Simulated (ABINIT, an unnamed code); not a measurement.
# Rb (Im-3m): phonons and their coupling to the electrons, part 6 of 6

How strong is the electron-phonon coupling in Rb (Im-3m)?

ABINIT 10.8.3; DFT PBE, scalar-relativistic, plane waves, PseudoDojo norm-conserving pseudopotentials.

So far, electron-phonon coupling constant: step 10 (coupling on the Fermi surface) 0.211; step 11 (integration Gaussian, broadening 0.005 Ha) 0.205; step 12 (integration Gaussian, broadening 0.01 Ha) 0.196. Also logarithmic mean frequency weighted by the coupling (K): step 10 30.4; step 11 30.8; step 12 29.9.

The database entry behind the starting cell lists a temperature near 78 K, so it need not match the best structure at ambient conditions.

### Step 14. Cross-check with the unnamed code

A second program on the same cell, potentials, cutoff and meshes tests the implementation of the phonon response, not its convergence. Its couplings are summed in its own way.

This step: DFT PBE, scalar-relativistic, plane waves, PseudoDojo norm-conserving pseudopotentials (unnamed code).

input.yaml reads:

```yaml
crystal:
  lattice:
    - [-2.838323223, 2.838323223, 2.838323223]
    - [2.838323223, -2.838323223, 2.838323223]
    - [2.838323223, 2.838323223, -2.838323223]
  atoms:
    - { symbol: Rb, position: [0.0, 0.0, 0.0] }
kpoints:
  mp_grid: { grid: [8, 8, 8] }
hamiltonian:
  xc: pbe
  pseudopotentials: { kind: nc, accuracy: standard }
scf:
  occupations: { method: gaussian, width: 0.27211 }
output:
  eigenvalues: true
basis:
  ecutwfc: 544.228
phonons:
  method: dfpt
  qmesh: [4, 4, 4]
  temperatures: { t_max: 1000, t_step: 50 }
  qpath:
    path:
      - [[0.0, 0.0, 0.0], [0.5, -0.5, 0.5], [0.0, 0.0, 0.5], [0.0, 0.0, 0.0], [0.25, 0.25, 0.25], [0.5, -0.5, 0.5]]
      - [[0.25, 0.25, 0.25], [0.0, 0.0, 0.5]]
    npoints: 10
  electrical_resistivity: { temperatures: [77, 300], mesh: [16, 16, 16] }
```

The run is started by

```
> dft run input.yaml --threads 4 --pin off --max-ram 8192MiB --backend cpu --events-out ev --progress --plain --runs-dir out
```

Numbers of over 12 decimals in the logs are rounded to 6 here.

The program printed:

```text
Warning: basis.ecutwfc = 544.228 eV is below the records' recommended 630 eV, and the density's cutoff is lower with it unless basis.ecutrho_ratio is high enough to keep the records' density cutoff: compare with a run at a higher cutoff
Engine: dft, x86_64-unknown-linux-gnu
Pseudopotentials: kind: nc
Pseudopotential: Rb, nc, valence charge 9, recommended cutoff 630 eV (normal), Rb.nc.paw (PseudoDojo's, or run here from an input of PseudoDojo's; its table is named by hamiltonian.pseudopotentials.accuracy)
Functional definition: PBE
  parameter kappa = 0.804
  parameter beta = 0.066725
  exchange = pbe_x(kappa = kappa, mu = beta*pi^2/3)
  correlation = pbe_c(beta = beta)
Crystal: 1 atoms, lattice volume = 91.463 Å³
Basis set: ecut = 544.228 eV, 2659 PW (Γ), exchange–correlation on 80×80×80 points (8 copies of the dense FFT grid, shifted against one another)
Bands: 9, of which v1, the nominal top of the filled ones, is band 5 counted from 1 (4 counted from 0)
Symmetry: 48 space group operations
k-points: 29 of 512
Non-local potential: Rb, projectors of the file, l = 0: 2, l = 1: 2, l = 2: 2, l = 3: 1
Initial density: superposition of atomic densities (chi_scale 0.1, normalization cell)
Initial wavefunctions: pseudopotential atomic-orbital guess
Functional: x = pbe(κ = 0.804, μ = 0.219515), c = pbe(β = 0.066725)
SCF iter   1: F=—  HF=-734.810259 eV  |F-HF|=—  |Δ(HF+E_count)|=         —  Δρ=2.62e-3  dr2=1.82e-2  ethr=3.10e-3  ⟨swp⟩=6.3  Hψ=2256  notcnv=0
preconditioner: auto → Kerker (q_TF=auto, 1.854 Å⁻¹)  [metal: Δε(μ)=0.097 eV  Ē_g=3.560 eV  σ=0.272 eV  W_gap=0.20  n_scr=12 (ndim 8)  ℏωp=3.9 eV  f_vac=0.000  D(μ)=1.01/eV (n_scr^D=0)]
SCF iter   2: F=—  HF=-734.808274 eV  |F-HF|=—  |Δ(HF+E_count)|=   1.99e-3  Δρ=1.70e-3  dr2=9.02e-3  ethr=2.02e-4  ⟨swp⟩=1.0  Hψ=494  notcnv=0
SCF iter   3: F=—  HF=-734.807309 eV  |F-HF|=—  |Δ(HF+E_count)|=   9.65e-4  Δρ=6.94e-4  dr2=7.11e-4  ethr=1.00e-4  ⟨swp⟩=2.6  Hψ=378  notcnv=0
SCF iter   4: F=—  HF=-734.807479 eV  |F-HF|=—  |Δ(HF+E_count)|=   1.71e-4  Δρ=3.25e-4  dr2=5.19e-5  ethr=7.90e-6  ⟨swp⟩=2.2  Hψ=394  notcnv=0
SCF iter   5: F=—  HF=-734.807465 eV  |F-HF|=—  |Δ(HF+E_count)|=   1.40e-5  Δρ=4.30e-5  dr2=1.33e-6  ethr=5.76e-7  ⟨swp⟩=2.4  Hψ=383  notcnv=0
SCF iter   6: F=—  HF=-734.807467 eV  |F-HF|=—  |Δ(HF+E_count)|=   1.85e-6  Δρ=7.39e-6  dr2=6.29e-8  ethr=1.48e-8  ⟨swp⟩=1.7  Hψ=282  notcnv=0
SCF iter   7: F=—  HF=-734.807467 eV  |F-HF|=—  |Δ(HF+E_count)|=   1.39e-7  Δρ=1.59e-6  dr2=1.31e-9  ethr=6.98e-10  ⟨swp⟩=2.6  Hψ=388  notcnv=0
SCF iter   8: F=—  HF=-734.807467 eV  |F-HF|=—  |Δ(HF+E_count)|=   1.76e-9  Δρ=1.47e-7  dr2=1.50e-11  ethr=1.46e-11  ⟨swp⟩=2.3  Hψ=384  notcnv=0
SCF iter   9: F=-734.807467 eV  HF=-734.807467 eV  |F-HF|=9.09e-13  |Δ(HF+E_count)|=  6.45e-11  Δρ=2.01e-8  dr2=2.85e-13  ethr=1.00e-12  ⟨swp⟩=6.8  Hψ=1371  notcnv=0
SCF 1 converged in 9 iterations: F = -734.807467 eV  dr2 = 2.85e-13
NSCF: frozen V_eff on 29 k-points
NSCF: frozen V_eff on 59 k-points
DFPT response loops at q = (0, 0, 0) (fractional): preconditioner auto → Kerker (q_TF=auto, 1.854 Å⁻¹) (partly filled bands, converged f_vac=0.000); β = 1.00, the filter's whole step (`scf.mixing.beta` (0.50) is not read by the response loops under this deck's `scf.mixing.preconditioner`; to damp them name `kerker` or `kerker_dos`, under which they read `scf.mixing.beta`, and type it under 1.00, their step now; both keys bind the ground state too); Broyden in place of MSR1
NSCF: frozen V_eff on 576 k-points
DFPT response loops at q = (0, 0, 0.25) (fractional): mixed as the last ones told, above
NSCF: frozen V_eff on 300 k-points
DFPT response loops at q = (0, 0, -0.5) (fractional): mixed as the last ones told, above
NSCF: frozen V_eff on 1024 k-points
DFPT response loops at q = (0, 0.25, 0.25) (fractional): mixed as the last ones told, above
NSCF: frozen V_eff on 174 k-points
DFPT response loops at q = (0.25, 0.25, 0.25) (fractional): mixed as the last ones told, above
NSCF: frozen V_eff on 328 k-points
DFPT response loops at q = (0.25, 0.25, -0.25) (fractional): mixed as the last ones told, above
NSCF: frozen V_eff on 576 k-points
DFPT response loops at q = (0.25, -0.5, -0.5) (fractional): mixed as the last ones told, above
NSCF: frozen V_eff on 118 k-points
DFPT response loops at q = (-0.5, -0.5, -0.5) (fractional): mixed as the last ones told, above
SCF iter   1: F=—  HF=-734.810259 eV  |F-HF|=—  |Δ(HF+E_count)|=         —  Δρ=2.62e-3  dr2=1.82e-2  ethr=3.10e-3  ⟨swp⟩=6.3  Hψ=2256  notcnv=0
SCF iter   2: F=—  HF=-734.808274 eV  |F-HF|=—  |Δ(HF+E_count)|=   1.99e-3  Δρ=1.70e-3  dr2=9.02e-3  ethr=2.02e-4  ⟨swp⟩=1.0  Hψ=494  notcnv=0
SCF iter   3: F=—  HF=-734.807309 eV  |F-HF|=—  |Δ(HF+E_count)|=   9.65e-4  Δρ=6.94e-4  dr2=7.11e-4  ethr=1.00e-4  ⟨swp⟩=2.6  Hψ=378  notcnv=0
SCF iter   4: F=—  HF=-734.807479 eV  |F-HF|=—  |Δ(HF+E_count)|=   1.71e-4  Δρ=3.25e-4  dr2=5.19e-5  ethr=7.90e-6  ⟨swp⟩=2.2  Hψ=394  notcnv=0
SCF iter   5: F=—  HF=-734.807465 eV  |F-HF|=—  |Δ(HF+E_count)|=   1.40e-5  Δρ=4.30e-5  dr2=1.33e-6  ethr=5.76e-7  ⟨swp⟩=2.4  Hψ=383  notcnv=0
SCF iter   6: F=—  HF=-734.807467 eV  |F-HF|=—  |Δ(HF+E_count)|=   1.85e-6  Δρ=7.39e-6  dr2=6.29e-8  ethr=1.48e-8  ⟨swp⟩=1.7  Hψ=282  notcnv=0
SCF iter   7: F=—  HF=-734.807467 eV  |F-HF|=—  |Δ(HF+E_count)|=   1.39e-7  Δρ=1.59e-6  dr2=1.31e-9  ethr=6.98e-10  ⟨swp⟩=2.6  Hψ=388  notcnv=0
SCF iter   8: F=—  HF=-734.807467 eV  |F-HF|=—  |Δ(HF+E_count)|=   1.76e-9  Δρ=1.47e-7  dr2=1.50e-11  ethr=1.46e-11  ⟨swp⟩=2.3  Hψ=384  notcnv=0
SCF iter   9: F=-734.807467 eV  HF=-734.807467 eV  |F-HF|=1.59e-12  |Δ(HF+E_count)|=  6.43e-11  Δρ=1.95e-8  dr2=2.76e-13  ethr=1.00e-12  ⟨swp⟩=2.4  Hψ=523  notcnv=0
SCF 2 converged in 9 iterations: F = -734.807467 eV  dr2 = 2.76e-13
NSCF: frozen V_eff on 29 k-points
NSCF: frozen V_eff on 29 k-points
[...]
SCF converged after 9 iterations
Free energy (F): -734.807467 eV
Harris-Foulkes:  -734.807467 eV  (|F-HF|=9.09e-13)
Internal energy: -734.770240 eV  (E = F + TS)
E sigma→0 (E₀):  -734.788853 eV
Entropy (-TS):   -0.037227 eV (-37.227 meV/atom)
Fermi energy:    1.956478 eV
--- Per-component energies (eV) ---
  E_band       = -118.842354
  E_kinetic    = 196.419954
  E_local      = -535.434435  (includes V_loc(G=0)·N_el)
  E_nonlocal   = -26.720837
  E_hartree    = 193.780076
  E_xc         = -188.941319
  E_vxc        = -140.667186  (∫ρ·V_xc dr)
  E_ewald      = -373.873680
  E_smearing   = -0.037227  (= −TS)
  E_closure    = 0.000000  (closes the sum)
  Σ components = -734.807467   (vs F -734.807467, Δ=0.00e0)
--- Band table (eV; the first three rows and the last of 29) ---
  k-point 0: bands = ["-26.9541", "-10.9927", "-10.9927", "-10.9927", "-0.0053", "5.6344", "5.6344", "5.6344", "6.5635"]
  k-point 1: bands = ["-26.9535", "-11.0066", "-10.9972", "-10.9927", "0.1774", "5.3141", "5.3954", "5.8021", "6.3097"]
  k-point 2: bands = ["-26.9520", "-11.0400", "-11.0083", "-10.9926", "0.6998", "4.4206", "4.9719", "6.2927", "6.3850"]
  k-point 28: bands = ["-26.9467", "-11.0597", "-11.0597", "-11.0597", "3.2216", "3.2216", "5.1945", "5.1945", "5.1945"]
--- Phonons (Γ-DFPT): 1 representative perturbation + reference (Σ response iterations 4) ---
  ASR residual: 8.119e-6 → 0.000e0 eV/Å²; symmetrization residual: 1.694e-21 eV/Å²
  ASR residual per site (eV/Å²): 8.12e-6
  Γ frequencies (cm⁻¹): 0.00 0.00 0.00
--- Phonons (arbitrary-q DFPT): 8 irreducible q on the 4×4×4 mesh ---
  q = [0.0000, 0.0000, 0.0000] (star 1, of the zone-centre solve; hermiticity 3.11e-24, symmetrization 8.35e-16): 0.00 0.00 0.00
  q = [0.0000, 0.0000, 0.2500] (star 12, 2 solved perturbations in 452 linear systems a pass and spin channel, the states on 288 of 512 k-point pairs; hermiticity 2.44e-12, symmetrization 1.36e-12, the responses' own estimated error 2.5e-7 eV/Å²): 6.59 21.04 33.02
  q = [0.0000, 0.0000, -0.5000] (star 6, 2 solved perturbations in 245 linear systems a pass and spin channel, the states on 150 of 512 k-point pairs; hermiticity 1.07e-13, symmetrization 1.92e-13, the responses' own estimated error 2.7e-7 eV/Å²): 9.06 29.90 47.25
  q = [0.0000, 0.2500, 0.2500] (star 24, 2 solved perturbations in 800 linear systems a pass and spin channel, the states on 512 of 512 k-point pairs; hermiticity 4.43e-9, symmetrization 6.25e-13, the responses' own estimated error 2.5e-7 eV/Å²): 18.02 32.96 43.26
  q = [0.2500, 0.2500, 0.2500] (star 2, 1 solved perturbation on 87 of 512 k-point pairs; hermiticity 9.05e-13, symmetrization 2.16e-12, the responses' own estimated error 2.4e-7 eV/Å²): 35.22 35.22 35.22
  q = [0.2500, 0.2500, -0.2500] (star 6, 2 solved perturbations in 264 linear systems a pass and spin channel, the states on 164 of 512 k-point pairs; hermiticity 1.62e-12, symmetrization 9.87e-13, the responses' own estimated error 2.7e-7 eV/Å²): 30.38 30.38 33.23
  q = [0.2500, -0.5000, -0.5000] (star 12, 2 solved perturbations in 452 linear systems a pass and spin channel, the states on 288 of 512 k-point pairs; hermiticity 1.13e-12, symmetrization 6.49e-13, the responses' own estimated error 2.5e-7 eV/Å²): 30.54 37.62 45.48
  q = [-0.5000, -0.5000, -0.5000] (star 1, 1 solved perturbation on 59 of 512 k-point pairs; hermiticity 2.77e-13, symmetrization 3.71e-12, the responses' own estimated error 2.6e-7 eV/Å²): 44.11 44.11 44.11
  sum rule: each row above includes the acoustic sum rule's correction from the zone centre's row sums; it moved no ω² by more than (0.16 cm⁻¹)²
  mesh force constants: q→R imaginary residual 0.00e0; ASR residual 8.119e-6 → 0.000e0 eV/Å²; symmetrization residual 2.220e-16 eV/Å²
  interpolated dispersion: 62 rows × 3 modes
  density of states and harmonic sums: on the 16×16×16 q-mesh, interpolated from the force constants of a 4×4×4 supercell (no non-analytic term)
  largest difference from the sums on the solved wave vectors: F 1.02e-2 eV, S 1.42e-5 and C_V 3.98e-6 eV/K
  zero-point energy: 0.005650 eV/cell   skipped modes (ω ≤ 0): 3   left out of the sums: 2.44e-4 of the cell's modes: C_V's classical limit lies that fraction below 3 k_B per atom; for a crystal, a wire or a layer, F and S can be off by more, and a phonons.interpolated_qmesh denser along its periods is the remedy for the sampling
--- Electrical resistivity: potentials and phonons of a 4×4×4 supercell ---
  scattering by harmonic phonons alone, with no dipole-dipole term; scattering by other electrons, impurities, surfaces and spin disorder is left out, and so is spin–orbit coupling
  the resistivity is that of a variational response, whose dependence on the energy is improved iteratively
  at the Fermi level of each mesh (of a tensor a third of its trace):
           mesh   spin    states/(eV spin)  plasma energy (eV)         λ      λ_tr    ħω_log (meV)
       16×16×16                     0.4525              3.6942    0.1825    0.1869           3.070
          8×8×8                     0.4644              3.7035    0.1881    0.1944           3.068
          4×4×4                     0.5067              3.7308    0.2216    0.2546           2.818
  resistivity on the deck's mesh, µΩ·cm:
     T (K)       trace/3  mesh converged            xx            yy            zz    lowest order   relaxation time
     77.00      3.9745e0              no      3.9745e0      3.9745e0      3.9745e0        4.1516e0          3.9709e0
    300.00      1.5869e1              no      1.5869e1      1.5869e1      1.5869e1        1.6533e1          1.5920e1
  mean free path at 77 K (of a tensor a third of its trace): 68.9 nm by what each carries, 65.7 by the Fermi surface alone
  Hall coefficient in a weak field at 77 K (a third of the trace): -5.509e-10 m³/C (as a tensor it moves by 4.0 % between the two finest meshes); by each state's relaxation time: -5.667e-10 m³/C; by a constant relaxation time: -5.606e-10 m³/C
  mean free path at 300 K (of a tensor a third of its trace): 17.2 nm by what each carries, 16.5 by the Fermi surface alone
  Hall coefficient in a weak field at 300 K (a third of the trace): -5.506e-10 m³/C (as a tensor it moves by 4.0 % between the two finest meshes); by each state's relaxation time: -5.652e-10 m³/C; by a constant relaxation time: -5.598e-10 m³/C
  the resistivity times a path that all electrons share, by the Fermi surface of the deck's mesh alone (a third of the trace): 2.612e-15 Ω·m²
  not converged in the mesh (λ; λ_tr; the resistivity at 77 K by 3.01 %; the resistivity at 300 K by 2.99 %): between neighbouring meshes, the two finest first, λ moves by 3.04 % and 17.83 %, λ_tr by 4.05 % and 30.92 % and the resistivity by up to 3.01 % and 32.40 %; an estimate, no bound, puts it up to 7.0e-7 % above the Boltzmann equation's exact value after up to 3 iterations (at most 30 are made, fewer where the estimate is under 1.0e-6 % of each spin channel's own resistivity)
  vibrations of 64 cells: unjudged by the run; compare a larger repeat
  the changes of the potential over all sites missed a rigid shift's by 0.00 % (the site terms' by 0.00 %)
  at the force constants' own smearing the fine mesh and the k-points of their solves give squared frequencies that differ by 1.1 % of the larger at the most, at (0, 0, 0.25)
```

It took 2.9 min on 4 threads of AMD EPYC 7R43, shared host; peak memory 7.6 GiB.

Numbers from this step:

- sum-rule residual before enforcement: 8.12e-6 eV/Å²
- mean frequency: 30.4 cm⁻¹
- Debye temperature (second moment): 60 K
- logarithmic mean frequency: 27.8 cm⁻¹
- electron-phonon coupling constant: 0.1825
- logarithmic mean frequency weighted by the coupling: 35.6 K
- zero-point energy per atom: 5.65 meV
- vibrational entropy at 300 K: 75.19 J/(mol atoms K)

Table of alpha^2 F by phonon energy; read off at these points:

phonon energy (meV), alpha^2 F and a bar:
```
     0.25      0.000 
     0.50      0.001 
     0.75      0.002 
     1.00      0.008 #
     1.25      0.027 ###
     1.50      0.031 ####
     1.75      0.035 #####
     2.00      0.040 #####
     2.25      0.047 ######
     2.50      0.041 #####
     2.75      0.035 #####
     3.00      0.036 #####
     3.25      0.040 #####
     3.50      0.045 ######
     3.75      0.060 ########
     4.00      0.061 ########
     4.25      0.064 ########
     4.50      0.067 #########
     4.75      0.071 #########
     5.00      0.093 ############
     5.25      0.154 ####################
     5.50      0.230 ##############################
     5.75      0.095 ############
```

### Step 15. The two compared: ABINIT PseudoDojo and the unnamed code, PseudoDojo

Worked out from the results:

```yaml
root_mean_square_difference: 0.01 cm⁻¹
largest_difference: 0.01 cm⁻¹
root_mean_square_difference_on_the_path: 0 cm⁻¹
largest_difference_on_the_path: 0.1 cm⁻¹
```

The two runs side by side. Further quantities:

```csv
quantity,ABINIT PseudoDojo,"unnamed code, PseudoDojo"
λ,0.2106,0.183
ω_log (K),30.4,35.6
```

The interpolated bands of the two lie on top of each other.

At the solved wavevectors the largest difference (acoustic modes at Γ apart) is 0.02 % of the highest mode; λ differs by 15 %.

### Step 16. Outcome

```json
{"space group after relaxation": "Im-3m", "volume per atom": "91.5 Å³", "q mesh": "4×4×4", "lowest mode on the q mesh (acoustic ones at the zone centre apart)": "6.59 cm⁻¹", "zero-point energy per atom": "5.68 meV", "heat capacity at 300 K": "24.9 J/(mol atoms K)", "vibrational entropy at 300 K": "74.9 J/(mol atoms K)", "electron-phonon coupling constant": "0.211", "logarithmic mean frequency weighted by the coupling": "30.4 K", "density of states at the Fermi level": "0.917 states/eV/cell", "imaginary modes on the q mesh": "none", "largest difference from the unnamed code, PseudoDojo": "0.01 cm⁻¹"}
```

In words: The electron-phonon coupling of Rb (Im-3m) is weak, λ = 0.21 with ω_log = 30 K; the meshes were not tested. Rb (Im-3m) is dynamically stable on the 4×4×4 mesh; its spectrum reaches 47 cm⁻¹. λ is 0.21 by tetrahedra on the dense mesh and 0.18 by the unnamed code's sums without a broadening; neither is converged in the meshes. ABINIT PseudoDojo and the unnamed code, PseudoDojo agree to 0.01 cm⁻¹ (0.02 % of the highest mode compared) on all solved modes but the acoustic ones at Γ. These are harmonic frequencies at zero temperature: anharmonic shifts and linewidths and thermal expansion are left out. In a metal the frequencies hang on the k mesh and the smearing, most of all near Kohn anomalies. The unnamed code warns that the cutoff lies 14 % under the one recommended for these files; agreement at one cutoff is not convergence.

[Host names and launcher messages were left out of these logs when they were recorded.]

[Logs are printed without paths, hosts, clocks, repeated set-up lines and the standing remarks that a program may print on its own settings, such as how far it seeks lower states.]

[Hosts, paths, dates, database ids (printed as entryN), source tags and the programs' standing remarks are cut or masked in the printed files.]
